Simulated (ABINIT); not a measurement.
AlP (F-43m), treated twice.

```xyz
2
Lattice="0.0000 2.7365 2.7365 2.7365 0.0000 2.7365 2.7365 2.7365 0.0000" Properties=species:S:1:pos:R:3 pbc="T T T"
Al    0.0000    0.0000    0.0000
P     4.1047    4.1047    4.1047
```

The cell and positions are those that the Materials Project relaxed with its own functionals (PBE, PBE+U or r2SCAN), kept fixed.

The first (ABINIT, G0W0 on LDA, norm-conserving files, 4×4×4 mesh, 201 bands, screening to 244.9 eV, Godby-Needs plasmon pole) moved the gap on the mesh from 1.46 eV to 2.44 eV.

**Question.** What gap does the second give (ABINIT, evGW0 on LDA, norm-conserving files, 4×4×4 mesh, 201 bands, screening to 244.9 eV, Godby-Needs plasmon pole, carried to self-consistency)?

2.60 eV, that is +0.16 eV from the first. Updating the levels in G widens the gap a little.

The 4×4×4 mesh is coarse for this cell, which bears on the long-range parts of exchange and screening.

Measured cost of this study's runs, whether or not they are used above (ABINIT, LDA, AlP, 2 atoms, cutoff 18 Ha), all on 4 MPI ranks of Arm Neoverse V2, shared host:

| run | k-mesh | bands | screening cutoff | frequencies | runs | wall time |
| --- | --- | --- | --- | --- | --- | --- |
| SCF | 6×6×6 | – | – | – | 1 | 2.6 s |
| states at fixed density | 4×4×4 | 209 | – | – | 1 | 4.1 s |
| screening | 4×4×4 | 201 | 9 Ha | plasmon pole | 1 | 17 s |
| G0W0 self-energy | 4×4×4 | 201 | 9 Ha | plasmon pole | 1 | 40 s |
| evGW0 self-energy, one cycle | 4×4×4 | 201 | 9 Ha | plasmon pole | 4 | 4.5 to 4.6 min each |

Each time is that of one step. Some steps read the files of earlier runs, which need not all be listed here.

[Paths, hosts, dates, memory and timing lines, banners, echoed tables and standing remarks are left out of the program output.]

[Logs are printed without paths, hosts, clocks, repeated set-up lines and the standing remarks that a program may print on its own settings, such as how far it seeks lower states.]

[Runs of the session that timed out or met a known fault of the program may be left out.]

[Hosts, paths, dates, database ids (printed as entryN), source tags and the programs' standing remarks are cut or masked in the printed files.]

[G0W0 gaps are taken among the corrected bands and points alone; a level outside them can change the order at an edge.]

[Where the unnamed code stands beside ABINIT at settings called matched, ABINIT's density can come from a denser mesh and the files from another edition; pairs whose starting gaps differed by over 0.03 eV were left out, so agreement reads better than it is.]
